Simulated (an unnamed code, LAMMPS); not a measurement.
# Glassy 69SiO2-19Al2O3-6SrO-6Li2O (mol %) (106 atoms): cheaper and dearer calculations compared

One fixed geometry of glassy 69SiO2-19Al2O3-6SrO-6Li2O (mol %) (106 atoms) is solved on a ladder of settings. A setting counts as converged where the r.m.s. difference of forces stays under 1 % of the r.m.s. force.

Calculated with the unnamed code; Kohn-Sham DFT, PBE, PAW (set soft_2), plane waves.

### Step 1. Starting point

The cell holds 106 atoms: 22 Si, 12 Al, 2 Sr, 4 Li and 66 O. Cell: a = 11.659 Å, b = 11.659 Å, c = 11.659 Å, α = 90.0°, β = 90.0°, γ = 90.0°. 106 atoms (22 Si, 12 Al, 2 Sr, 4 Li, 66 O) placed at random at 2.31 g/cm³, melted at 4000 K for 10 ps at fixed volume with the Morse and Coulomb pair potential with partial charges (Pedone, Malavasi, Menziani, Cormack and Segre, J. Phys. Chem. B 110, 11780 (2006)). Quenched from 4000 K to 300 K at 50 K/ps and fixed volume, held 5 ps.

Before any run, some limits are plain. The quench rate of 50 K/ps is many orders above laboratory rates, so the cell is likely richer in defects and strain than a real sample. The starting topology of bonds comes from the classical model, and needn't be the one that DFT or experiment would give. Sampling is at Γ alone, for a cell whose shortest periodic width is 12 Å.

### Step 2. Making the structure

A classical potential makes the cell, at a small fraction of what the same run would cost in DFT.

This step: classical MD, Morse and Coulomb pair potential with partial charges (Pedone, Malavasi, Menziani, Cormack and Segre, J. Phys. Chem. B 110, 11780 (2006)) (LAMMPS 22 Jul 2025 - Update 4).

Input file in.lmp:

```
# melt-quench of Si22Al12Sr2Li4O66
units metal
atom_style charge
boundary p p p
region box block 0 11.6585 0 11.6585 0 11.6585
create_box 5 box
mass 1 28.0850   # Si
mass 2 26.9815   # Al
mass 3 87.6200   # Sr
mass 4 6.9400   # Li
mass 5 15.9990   # O
create_atoms 1 random 22 341389 NULL overlap 1.5 maxtry 2000
create_atoms 2 random 12 341396 NULL overlap 1.5 maxtry 2000
create_atoms 3 random 2 341403 NULL overlap 1.5 maxtry 2000
create_atoms 4 random 4 341410 NULL overlap 1.5 maxtry 2000
create_atoms 5 random 66 341417 NULL overlap 1.5 maxtry 2000
pair_style hybrid/overlay pedone 5.5 coul/long 8.0
pair_coeff * * coul/long
pair_coeff 1 5 pedone 0.340554 2.006700 2.100000 1   # Si-O
pair_coeff 2 5 pedone 0.361581 1.900442 2.164818 0.9   # Al-O
pair_coeff 3 5 pedone 0.019623 1.886000 3.328330 3   # Sr-O
pair_coeff 4 5 pedone 0.001114 3.429506 2.681360 1   # Li-O
pair_coeff 5 5 pedone 0.042395 1.379316 3.618701 22   # O-O
set type 1 charge 2.4
set type 2 charge 1.8
set type 3 charge 1.2
set type 4 charge 0.6
set type 5 charge -1.2
kspace_style pppm 1.0e-4
neigh_modify delay 0 every 1 check yes
thermo_style custom step time temp pe press density
thermo_modify norm yes
timestep 0.002
thermo 100
# [... 15 lines left out ...]
fix md all nvt temp 4000 300 0.2
run 37000 post no
unfix md
thermo 1250
fix md all nvt temp 300 300 0.2
run 2500 post no
unfix md
write_dump all custom glass.dump id type xs ys zs modify sort id
```

The run is started by

```
> lmp -in in.lmp -log none -nocite
```

Numbers of over 12 decimals in the logs are rounded to 6 here.

Output:

```text
LAMMPS (22 Jul 2025 - Update 4)
Created orthogonal box = (0 0 0) to (11.6585 11.6585 11.6585)
Created 22 atoms
Created 12 atoms
Created 2 atoms
Created 4 atoms
Created 66 atoms
PPPM initialization ...
  G vector (1/distance) = 0.37611104
  grid = 12 12 12
  estimated relative force accuracy = 7.539211e-05
   Step          Time           Temp          PotEng         Press         Density
         0   0              0             -2.0857305      455526.51      2.3059962
       100   0.2            0             -15.148115     -29350.365      2.3059962
       106   0.212          0             -15.161416     -33065.048      2.3059962
Minimization stats:
  Stopping criterion = energy tolerance
  Energy initial, next-to-last, final =
     -2.08573054131964  -15.1599299566993  -15.1614156591761
  Force two-norm initial, final = 308.11473 2.6885139
  Iterations, force evaluations = 106 147
   Step          Time           Temp          PotEng         Press         Density
         0   0              4000          -15.161416      3528.5404      2.3059962
       500   1              2047.1539     -14.960838     -22330.424      2.3059962
      1000   2              1694.8664     -14.990981     -12022.437      2.3059962
   Step          Time           Temp          PotEng         Press         Density
      1000   2              1694.8664     -14.990981     -12022.437      2.3059962
      1666   3.332          4365.6187     -14.584611      210.33897      2.3059962
      2499   4.998          3734.5333     -14.582405     -12960.416      2.3059962
      3332   6.664          4546.4601     -14.507174      3307.1399      2.3059962
      4165   8.33           4434.3628     -14.616676      28422.991      2.3059962
      4998   9.996          3656.0334     -14.682772      37992.693      2.3059962
[... 2 lines left out ...]
   Step          Time           Temp          PotEng         Press         Density
[... 12 lines left out ...]
   Step          Time           Temp          PotEng         Press         Density
     43000   86             311.3795      -15.323159     -29418.198      2.3059962
     43750   87.5           295.07353     -15.322126     -25705.982      2.3059962
     45000   90             299.73719     -15.323716     -30527.917      2.3059962
     45500   91             274.60168     -15.326617     -21392.478      2.3059962
```

### Step 3. Plane-wave single point

The first run fixes the reference, at a cutoff of 420 eV.

Input file input.yaml:

```yaml
crystal:
  lattice:
    - [11.6585, 0.0, 0.0]
    - [0.0, 11.6585, 0.0]
    - [0.0, 0.0, 11.6585]
  atoms:
    - { symbol: Si, position: [0.39825, 0.99986, 0.28599] }
    - { symbol: Si, position: [0.12796, 0.02821, 0.7849] }
    - { symbol: Si, position: [0.38412, 0.36203, 0.55335] }
    - { symbol: Si, position: [0.44328, 0.78899, 0.43654] }
    - { symbol: Si, position: [0.57804, 0.45737, 0.2899] }
    - { symbol: Si, position: [0.07953, 0.94575, 0.52133] }
    - { symbol: Si, position: [0.73481, 0.09594, 0.51929] }
    - { symbol: Si, position: [0.32203, 0.31717, 0.98943] }
    - { symbol: Si, position: [0.11976, 0.75721, 0.81497] }
    - { symbol: Si, position: [0.88888, 0.67623, 0.33102] }
    - { symbol: Si, position: [0.86821, 0.45687, 0.90338] }
    - { symbol: Si, position: [0.90547, 0.91855, 0.21152] }
    - { symbol: Si, position: [0.98916, 0.29954, 0.17714] }
    - { symbol: Si, position: [0.36505, 0.47988, 0.78597] }
    - { symbol: Si, position: [0.94742, 0.11799, 0.36974] }
    - { symbol: Si, position: [0.1741, 0.96123, 0.14935] }
    - { symbol: Si, position: [0.73484, 0.85567, 0.99694] }
    - { symbol: Si, position: [0.86188, 0.70051, 0.80979] }
    - { symbol: Si, position: [0.20807, 0.46719, 0.17516] }
    - { symbol: Si, position: [0.80099, 0.48331, 0.15882] }
    - { symbol: Si, position: [0.25425, 0.71191, 0.05375] }
    - { symbol: Si, position: [0.52285, 0.20569, 0.38972] }
    - { symbol: Al, position: [0.37937, 0.08141, 0.89214] }
    - { symbol: Al, position: [0.24127, 0.73861, 0.57034] }
    - { symbol: Al, position: [0.54955, 0.94533, 0.83542] }
    - { symbol: Al, position: [0.50031, 0.70062, 0.68107] }
    - { symbol: Al, position: [0.10943, 0.32356, 0.57023] }
    - { symbol: Al, position: [0.11938, 0.38717, 0.82084] }
    - { symbol: Al, position: [0.48008, 0.85639, 0.0683] }
    - { symbol: Al, position: [0.0999, 0.16298, 0.98013] }
    - { symbol: Al, position: [0.10914, 0.53444, 0.4136] }
    - { symbol: Al, position: [0.35129, 0.56259, 0.36251] }
    - { symbol: Al, position: [0.82665, 0.83182, 0.55878] }
    - { symbol: Al, position: [0.65899, 0.64388, 0.47505] }
    - { symbol: Sr, position: [0.81908, 0.13646, 0.83897] }
    - { symbol: Sr, position: [0.68972, 0.4265, 0.68263] }
    - { symbol: Li, position: [0.38499, 0.74776, 0.85931] }
    - { symbol: Li, position: [0.51574, 0.63813, 0.11494] }
    - { symbol: Li, position: [0.52971, 0.1535, 0.64872] }
    - { symbol: Li, position: [0.18154, 0.77876, 0.35067] }
    - { symbol: O, position: [0.85991, 0.14103, 0.47636] }
    - { symbol: O, position: [0.29681, 0.3769, 0.11314] }
    - { symbol: O, position: [0.55111, 0.3254, 0.3237] }
    - { symbol: O, position: [0.03603, 0.94569, 0.17286] }
    - { symbol: O, position: [0.18878, 0.73666, 0.70143] }
    - { symbol: O, position: [0.17673, 0.05397, 0.05092] }
    - { symbol: O, position: [0.68279, 0.95625, 0.91941] }
    - { symbol: O, position: [0.00248, 0.44917, 0.89021] }
    - { symbol: O, position: [0.96216, 0.88235, 0.53665] }
    - { symbol: O, position: [0.38443, 0.41378, 0.90721] }
    - { symbol: O, position: [0.61095, 0.6201, 0.61809] }
    - { symbol: O, position: [0.62107, 0.79926, 0.06041] }
    - { symbol: O, position: [0.35107, 0.71045, 0.36397] }
    - { symbol: O, position: [0.87705, 0.02527, 0.28905] }
    - { symbol: O, position: [0.44042, 0.93723, 0.94324] }
    - { symbol: O, position: [0.37784, 0.19818, 0.98545] }
    - { symbol: O, position: [0.25877, 0.06885, 0.81637] }
    - { symbol: O, position: [0.80225, 0.34535, 0.87198] }
    - { symbol: O, position: [0.39522, 0.75423, 0.56961] }
    - { symbol: O, position: [0.99888, 0.21852, 0.29392] }
    - { symbol: O, position: [0.4722, 0.26584, 0.50776] }
    - { symbol: O, position: [0.79843, 0.76446, 0.91974] }
    - { symbol: O, position: [0.87335, 0.36822, 0.19361] }
    - { symbol: O, position: [0.26266, 0.99335, 0.2515] }
    - { symbol: O, position: [0.99552, 0.70732, 0.81816] }
    - { symbol: O, position: [0.90706, 0.80532, 0.27896] }
    - { symbol: O, position: [0.38989, 0.47028, 0.46537] }
    - { symbol: O, position: [0.20501, 0.60883, 0.50352] }
    - { symbol: O, position: [0.25468, 0.31816, 0.54527] }
    - { symbol: O, position: [0.20736, 0.82711, 0.12277] }
    - { symbol: O, position: [0.82641, 0.90562, 0.09584] }
    - { symbol: O, position: [0.74468, 0.9564, 0.54302] }
    - { symbol: O, position: [0.04662, 0.10458, 0.86039] }
    - { symbol: O, position: [0.42414, 0.91433, 0.40119] }
    - { symbol: O, position: [0.64262, 0.14033, 0.4218] }
    - { symbol: O, position: [0.533, 0.82297, 0.75452] }
    - { symbol: O, position: [0.43762, 0.12035, 0.32702] }
    - { symbol: O, position: [0.8332, 0.49943, 0.028] }
    [... 22 atom lines left out ...]
    - { symbol: O, position: [0.21995, 0.59822, 0.11114] }
    - { symbol: O, position: [0.05328, 0.41768, 0.48422] }
    - { symbol: O, position: [0.66937, 0.4634, 0.1865] }
    - { symbol: O, position: [0.20448, 0.71843, 0.92192] }
    - { symbol: O, position: [0.07109, 0.30906, 0.70651] }
    - { symbol: O, position: [0.00531, 0.62586, 0.37789] }
kpoints:
  mp_grid: { grid: [1, 1, 1] }
hamiltonian:
  xc: pbe
scf:
  occupations: { method: fixed }
output:
  forces: true
  stress: true
  populations: true
  dos:
    method: { smearing: { sigma: 0.1 } }
    de: 0.1
    projected: { site_lists: { Al: [Al], Li: [Li], O: [O], Si: [Si], Sr: [Sr] } }
  eigenvalues: true
  write_density: true
  write_potential: true
  volumetric_format: npy
  elf: true
```

The run is started by

```
> dft run input.yaml --threads 8 --pin off --max-ram 15872MiB --backend cpu --events-out ev --progress --plain --runs-dir out
```

Output:

```text
Engine: dft, aarch64-unknown-linux-gnu
Pseudopotentials: kind: paw
Pseudopotential: Si, paw, valence charge 4, recommended cutoff 420 eV (normal), Si.paw
Pseudopotential: Al, paw, valence charge 3, recommended cutoff 420 eV (normal), Al.paw
Pseudopotential: Sr, paw, valence charge 10, recommended cutoff 420 eV (normal), Sr.paw
Pseudopotential: Li, paw, valence charge 3, recommended cutoff 420 eV (normal), Li.paw
Pseudopotential: O, paw, valence charge 6, recommended cutoff 420 eV (normal), O.paw
[... 5 lines on functional and potentials left out ...]
Crystal: 106 atoms, lattice volume = 1584.631 Å³
Basis set: ecut = 420 eV, 31103 PW (Γ), exchange–correlation on 160×160×160 points (8 copies of the dense FFT grid, shifted against one another)
Bands: 382, of which v1, the nominal top of the filled ones, is band 276 counted from 1 (275 counted from 0)
Symmetry: 1 space group operations
Space group: P1 (ITA 1), of the structure as read, at distance tolerance 1.2e-4 Å
k-points: 1
[... 11 lines on functional and potentials left out ...]
Initial density: superposition of atomic densities (neutral atoms: chi_scale 0, normalization atom), corrected by the library's trained network
Initial wavefunctions: pseudopotential atomic-orbital guess
Functional: x = pbe(κ = 0.804, μ = 0.219515), c = pbe(β = 0.066725)
SCF iter   1: F=—  HF=-65916.771218 eV  |F-HF|=—  |Δ(HF+E_count)|=         —  Δρ=1.83e-3  dr2=6.23e-2  ethr=1.77e-3  ⟨swp⟩=5.0  Hψ=1518  notcnv=0  defer=103
preconditioner: auto → Resta (q_TF=auto, 2.289 Å⁻¹)  ε∞=2.9  [insulator: Δε(μ)=3.314 eV  Ē_g=15.620 eV  n_scr=340 (ndim 8)  ℏωp=21.7 eV  f_vac=0.210  ε∞_Penn≈2.9]
SCF iter   2: F=—  HF=-65916.779994 eV  |F-HF|=—  |Δ(HF+E_count)|=   8.78e-3  Δρ=9.63e-4  dr2=1.62e-2  ethr=1.13e-5  ⟨swp⟩=4.0  Hψ=639  notcnv=0  defer=104
SCF iter   3: F=—  HF=-65916.783610 eV  |F-HF|=—  |Δ(HF+E_count)|=   3.62e-3  Δρ=4.71e-4  dr2=4.20e-3  ethr=2.94e-6  ⟨swp⟩=4.0  Hψ=511  notcnv=0  defer=104
SCF iter   4: F=—  HF=-65916.783315 eV  |F-HF|=—  |Δ(HF+E_count)|=   2.95e-4  Δρ=1.24e-4  dr2=3.18e-4  ethr=7.61e-7  ⟨swp⟩=2.0  Hψ=509  notcnv=0  defer=104
SCF iter   5: F=—  HF=-65916.783386 eV  |F-HF|=—  |Δ(HF+E_count)|=   7.01e-5  Δρ=7.60e-5  dr2=7.86e-5  ethr=5.76e-8  ⟨swp⟩=2.0  Hψ=511  notcnv=0  defer=104
SCF iter   6: F=—  HF=-65916.783860 eV  |F-HF|=—  |Δ(HF+E_count)|=   4.74e-4  Δρ=2.53e-5  dr2=8.77e-6  ethr=1.42e-8  ⟨swp⟩=2.0  Hψ=657  notcnv=0  defer=104
SCF iter   7: F=—  HF=-65916.783861 eV  |F-HF|=—  |Δ(HF+E_count)|=   1.20e-6  Δρ=7.90e-6  dr2=1.09e-6  ethr=1.59e-9  ⟨swp⟩=2.0  Hψ=514  notcnv=0  defer=104
SCF iter   8: F=—  HF=-65916.783862 eV  |F-HF|=—  |Δ(HF+E_count)|=   6.86e-7  Δρ=6.11e-6  dr2=4.84e-7  ethr=1.97e-10  ⟨swp⟩=2.0  Hψ=551  notcnv=0  defer=104
SCF iter   9: F=-65916.783862 eV  HF=-65916.783862 eV  |F-HF|=5.05e-9  |Δ(HF+E_count)|=   6.36e-8  Δρ=1.10e-6  dr2=2.20e-8  ethr=1.81e-11  ⟨swp⟩=26.0  Hψ=4128  notcnv=0
SCF 1 converged in 9 iterations: F = -65916.783862 eV  dr2 = 2.20e-8
  greatest PAW one-centre occupation: 1.000 electrons in one spin orbital (limit 2), on the Li atom at site 39 (counted from 0), in its partial waves of l = 0
WARN: The input density's exchange-correlation potential varies sharply where the density is thin. Do not read a vacuum level from v_tot or v_xc, or from such a field of the output density. On a cell that repeats whose density bears no net charge and no dipole along the vacuum's axis use v_es (v_loc + v_h of the components); [...]
SCF converged after 9 iterations
Free energy (F): -65916.783862 eV
Harris-Foulkes:  -65916.783862 eV  (|F-HF|=5.05e-9)
Internal energy: -65916.783862 eV  (E = F + TS)
E sigma→0 (E₀):  -65916.783862 eV
Fermi energy:    2.621685 eV
--- Per-component energies (eV) ---
  E_band       = -3222.022513
  E_kinetic    = 13652.573544
  E_local      = -42316.205565  (includes V_loc(G=0)·N_el)
  E_nonlocal   = 4098.085603
  E_hartree    = 16026.710682
  E_xc         = -7006.459834
  E_vxc        = -8042.386213  (∫ρ·V_xc dr)
  E_paw        = -32866.162946  (= ΣΔE_a)
  E_vpaw       = -2667.680061  (= ΣTr[D̂ρ^β])
  E_aug_tail   = 0.169015  (compensation charges beyond the density's cutoff)
  E_ewald      = -17505.494362
  E_smearing   = -0.000000  (= −TS)
  E_closure    = -0.000000  (closes the sum)
  Σ components = -65916.783862   (vs F -65916.783862, Δ=0.00e0)
--- Forces (eV/Å), atoms counted from 1 ---
  atom   1  Si    -0.83993512    -3.98773709     0.46660403
  atom   2  Si     2.89134811    -2.04237948    -2.46221680
  atom   3  Si    -2.63327595     2.07732266    -2.74898177
  atom   4  Si    -1.86009434    -2.49096553     0.12794856
  atom   5  Si    -0.57503144     1.00010453     2.58491220
  atom   6  Si    -0.40986485     1.57099205     0.21507099
  atom   7  Si     0.39702860    -1.97574424    -0.87142190
  atom   8  Si    -2.48824785     1.99767314    -1.37232604
  atom   9  Si     1.68558882     3.22893789     0.51548548
  atom  10  Si     0.06674999     2.05513495     1.78939976
  atom  11  Si     1.15155479     1.50967608    -0.94602884
  atom  12  Si     0.81933527     1.51266577    -2.88865236
  atom  13  Si     0.89950305     1.75121834     3.39997823
  atom  14  Si    -0.59109725     0.03930772    -1.02052285
[...]
atom 105  O     -1.07846486    -1.03386963     0.37705343
  atom 106  O     -0.18479478     1.26190053    -0.66812938
  max |Σ_I F_I| component: 9.18e-5 eV/Å
--- Stress (GPa, compression-positive) ---
        3.879567      -0.387806      -0.849688
       -0.387803       2.349744       0.729765
       -0.849687       0.729768       3.850754
  P = ⅓ Tr σ = 3.3600 GPa (33.600 kbar)
--- Band table (eV) ---
  k-point 0: bands = ["-42.5158", "-42.0863", "-41.9480", "-41.6190", [... 366 levels ...], "12.3438", "12.3741", "12.3948", "12.4539", "12.4765", "12.4966", "12.5279", "12.5626", "12.5887", "12.5971", "12.6623", "12.7505"]
--- Löwdin populations: 106 sites ---
  site symbol       q [e]
     0     Si      2.1856
     1     Si      2.2401
     2     Si      2.2568
[...]
105      O      6.8500
  spilling = 0.011962 (of n_electrons = 552.000000)
```

It took 15 s on 8 threads of Arm Neoverse V1, shared host; peak memory 2 GiB; 1.9 min of CPU time.

The program notes that the exchange-correlation potential is rough where the density is thin.

The run gave:

```yaml
free_energy: -65916.7839 eV
free_energy_per_atom: -621.8565 eV/atom
scf_cycles: 9
pressure: 3.36 GPa
r_m_s_force_component: 1.287 eV/Å
longest_force: 4.535 eV/Å
fermi_energy: 2.622 eV
spacing_of_highest_filled_and_lowest_empty_level: 3.283 eV
spilling_of_the_projection: 0.01196
```

The r.m.s. force component of 1.3 eV/Å and the pressure of 3.4 GPa set the scale for the differences below.

### Step 4. Functional BLYP

BLYP pairs Becke exchange with LYP correlation, a common choice for molecules and liquids; it tends to underbind solids.

This step: Kohn-Sham DFT, BLYP, PAW (set soft_2), plane waves (unnamed code).

input.yaml, the sections that differ from step 3:

```yaml
hamiltonian:
  xc: blyp
output:
  forces: true
  stress: true
  populations: true
  dos:
    method: { smearing: { sigma: 0.08 } }
    de: 0.1
    projected: { site_lists: { Al: [Al], Li: [Li], O: [O], Si: [Si], Sr: [Sr] } }
  eigenvalues: true
# crystal, kpoints, scf: as in step 3
```

Output:

```text
[...]
Crystal: 106 atoms, lattice volume = 1584.631 Å³
Basis set: ecut = 420 eV, 31103 PW (Γ), exchange–correlation on 160×160×160 points (8 copies of the dense FFT grid, shifted against one another)
Bands: 382, of which v1, the nominal top of the filled ones, is band 276 counted from 1 (275 counted from 0)
Symmetry: 1 space group operations
[...]
k-points: 1
[...]
SCF iter   1: F=—  HF=-66202.507199 eV  |F-HF|=—  |Δ(HF+E_count)|=         —  Δρ=1.34e-2  dr2=1.74e0  ethr=1.77e-3  ⟨swp⟩=5.0  Hψ=1501  notcnv=0  defer=103
[...]
SCF iter   9: F=—  HF=-66201.988163 eV  |F-HF|=—  |Δ(HF+E_count)|=   4.39e-7  Δρ=5.95e-6  dr2=4.50e-7  ethr=1.88e-10  ⟨swp⟩=2.0  Hψ=547  notcnv=0  defer=104
SCF iter  10: F=-66201.988163 eV  HF=-66201.988163 eV  |F-HF|=5.28e-9  |Δ(HF+E_count)|=   9.11e-8  Δρ=1.20e-6  dr2=2.95e-8  ethr=1.81e-11  ⟨swp⟩=21.0  Hψ=2764  notcnv=0
SCF 1 converged in 10 iterations: F = -66201.988163 eV  dr2 = 2.95e-8
[...]
SCF converged after 10 iterations
Free energy (F): -66201.988163 eV
[...]
Internal energy: -66201.988163 eV  (E = F + TS)
E sigma→0 (E₀):  -66201.988163 eV
Fermi energy:    2.893691 eV
[...]
Σ components = -66201.988163   (vs F -66201.988163, Δ=0.00e0)
--- Forces (eV/Å), atoms counted from 1 ---
  atom   1  Si    -0.82619778    -3.88579769     0.49190740
  atom   2  Si     2.84650385    -2.05048225    -2.49680554
  atom   3  Si    -2.59782363     2.03295320    -2.75457699
  atom   4  Si    -1.76677870    -2.35268180     0.04999078
[...]
atom 106  O     -0.15456707     1.25764671    -0.68694392
  max |Σ_I F_I| component: 3.12e-4 eV/Å
--- Stress (GPa, compression-positive) ---
        5.094915      -0.418288      -0.879289
       -0.418294       3.517241       0.741577
       -0.879294       0.741570       5.085133
  P = ⅓ Tr σ = 4.5658 GPa (45.658 kbar)
--- Band table (eV) ---
[...]
--- Löwdin populations: 106 sites ---
  site symbol       q [e]
     0     Si      2.1660
     1     Si      2.2182
     2     Si      2.2336
[...]
105      O      6.8604
  spilling = 0.011733 (of n_electrons = 552.000000)
```

The job ended after 15 s (8 threads; peak memory 2 GiB).

Forces differ from the reference by 34 meV/Å r.m.s., 2.6 % of their size; the pressure by +1.2 GPa and the gap by -0.011 eV.

(Continued in part 2 of 3.)

[Logs are printed without paths, hosts, clocks, repeated set-up lines and the standing remarks that a program may print on its own settings, such as how far it seeks lower states.]

[Hosts, paths, dates, database ids (printed as entryN), source tags and the programs' standing remarks are cut or masked in the printed files.]
